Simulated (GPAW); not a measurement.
The Se K edge of atom 4 in Cd2TeSe (P3m1), with 1 Cd at 2.66 Å and 3 Cd at 2.71 Å (tetrahedral, site symmetry 3m), was computed in 2 ways: excited-electron core hole (neutral cell) and no core hole. Program and functional: GPAW, LDA, Gaussian full width 2.33 eV up to 4 eV, rising linearly to 3.5 eV at 25 eV; cells of 4 and 12 atoms (the run without a hole in the smaller).

Each run is counted from its own lowest empty level or Fermi level and scaled to a mean of 1 over its first 20 eV.

| E (eV) | run 1 | run 2 |
| --- | --- | --- |
| -2.0 | 0.01 | 0.03 |
| -1.5 | 0.03 | 0.10 |
| -1.0 | 0.07 | 0.24 |
| -0.5 | 0.17 | 0.49 |
| 0.0 | 0.33 | 0.79 |
| 0.5 | 0.57 | 1.09 |
| 1.0 | 0.84 | 1.30 |
| 1.5 | 1.08 | 1.40 |
| 2.0 | 1.25 | 1.42 |
| 2.5 | 1.35 | 1.43 |
| 3.0 | 1.40 | 1.43 |
| 3.5 | 1.44 | 1.44 |
| 4.0 | 1.48 | 1.45 |
| 4.5 | 1.53 | 1.42 |
| 5.0 | 1.56 | 1.32 |
| 5.5 | 1.57 | 1.17 |
| 6.0 | 1.51 | 1.01 |
| 6.5 | 1.39 | 0.87 |
| 7.0 | 1.22 | 0.76 |
| 7.5 | 1.05 | 0.69 |
| 8.0 | 0.91 | 0.64 |
| 8.5 | 0.79 | 0.62 |
| 9.0 | 0.70 | 0.63 |
| 9.5 | 0.66 | 0.68 |
| 10.0 | 0.65 | 0.74 |
| 10.5 | 0.68 | 0.81 |
| 11.0 | 0.72 | 0.87 |
| 11.5 | 0.77 | 0.92 |
| 12.0 | 0.81 | 0.96 |
| 12.5 | 0.85 | 0.98 |
| 13.0 | 0.89 | 0.98 |
| 13.5 | 0.93 | 0.97 |
| 14.0 | 0.95 | 0.96 |
| 14.5 | 0.94 | 0.93 |
| 15.0 | 0.92 | 0.91 |
| 15.5 | 0.89 | 0.89 |
| 16.0 | 0.87 | 0.88 |
| 16.5 | 0.85 | 0.89 |
| 17.0 | 0.85 | 0.91 |
| 17.5 | 0.85 | 0.93 |
| 18.0 | 0.86 | 0.94 |
| 18.5 | 0.87 | 0.95 |
| 19.0 | 0.88 | 0.94 |
| 19.5 | 0.88 | 0.93 |
| 20.0 | 0.87 | 0.91 |
| 20.5 | 0.86 | 0.89 |
| 21.0 | 0.85 | 0.87 |
| 21.5 | 0.84 | 0.86 |
| 22.0 | 0.82 | 0.86 |
| 22.5 | 0.80 | 0.87 |
| 23.0 | 0.79 | 0.90 |
| 23.5 | 0.78 | 0.92 |
| 24.0 | 0.79 | 0.95 |
| 24.5 | 0.82 | 0.97 |
| 25.0 | 0.85 | 0.99 |
| 25.5 | 0.88 | 1.00 |
| 26.0 | 0.91 | 1.01 |
| 26.5 | 0.93 | 1.03 |
| 27.0 | 0.94 | 1.04 |
| 27.5 | 0.94 | 1.05 |
| 28.0 | 0.94 | 1.06 |
| 28.5 | 0.95 | 1.06 |
| 29.0 | 0.96 | 1.04 |
| 29.5 | 0.98 | 1.03 |
| 30.0 | 0.98 | 1.01 |
| 30.5 | 0.97 | 0.99 |
| 31.0 | 0.95 | 0.97 |
| 31.5 | 0.93 | 0.96 |
| 32.0 | 0.90 | 0.96 |

Question: Which run is which?

Run 1: no core hole (area from −2 to 6 eV 7.7, main maxima 5.4 eV (1.57), 14.2 eV (0.95) and 19.4 eV (0.88)). Run 2: excited-electron core hole (neutral cell) (area from −2 to 6 eV 8.5, main maxima 3.8 eV (1.45), 12.8 eV (0.98), 18.6 eV (0.95) and 28.2 eV (1.06)). With each curve scaled to its own mean, the area from −2 to 6 eV with the hole is 8.5 against 7.7, and the centre of weight from −1 to 20 eV moves by -0.1 eV (first and strongest maxima below 20 eV: 5.4 eV (1.57), 14.2 eV (0.95) and 19.4 eV (0.88) without the hole, 3.8 eV (1.45), 12.8 eV (0.98) and 18.6 eV (0.95) with it); the shape changes all the same, by 21 % r.m.s.

Wall times of the underlying runs (GPAW, LDA, Cd2TeSe, cutoff 430 eV), all on 4 MPI ranks of Arm Neoverse V2, shared host:

| run | atoms | k-mesh | spectrum's k-mesh | empty bands | core hole | wall time |
| --- | --- | --- | --- | --- | --- | --- |
| SCF | 4 | 6×6×4 | – | – | – | 15 s |
| core-level spectrum | 4 | 9×9×5 | 7×7×4 | 79 | – | 1.9 min |
| core-level spectrum | 12 | 4×4×4 | 4×4×4 | 231 | XCH | 17 min |

[Hosts, paths, dates, database ids (printed as entryN), source tags and the programs' standing remarks are cut or masked in the printed files.]

[Lists of maxima count a maximum above −3 eV only where it reaches 4 % of the highest in the window and stands out from its surroundings by 2 % of it (1.5 % where it reaches 55 %); shoulders and weaker maxima are passed over, and of the rest the first, up to two pre-edge ones and the few strongest are named.]
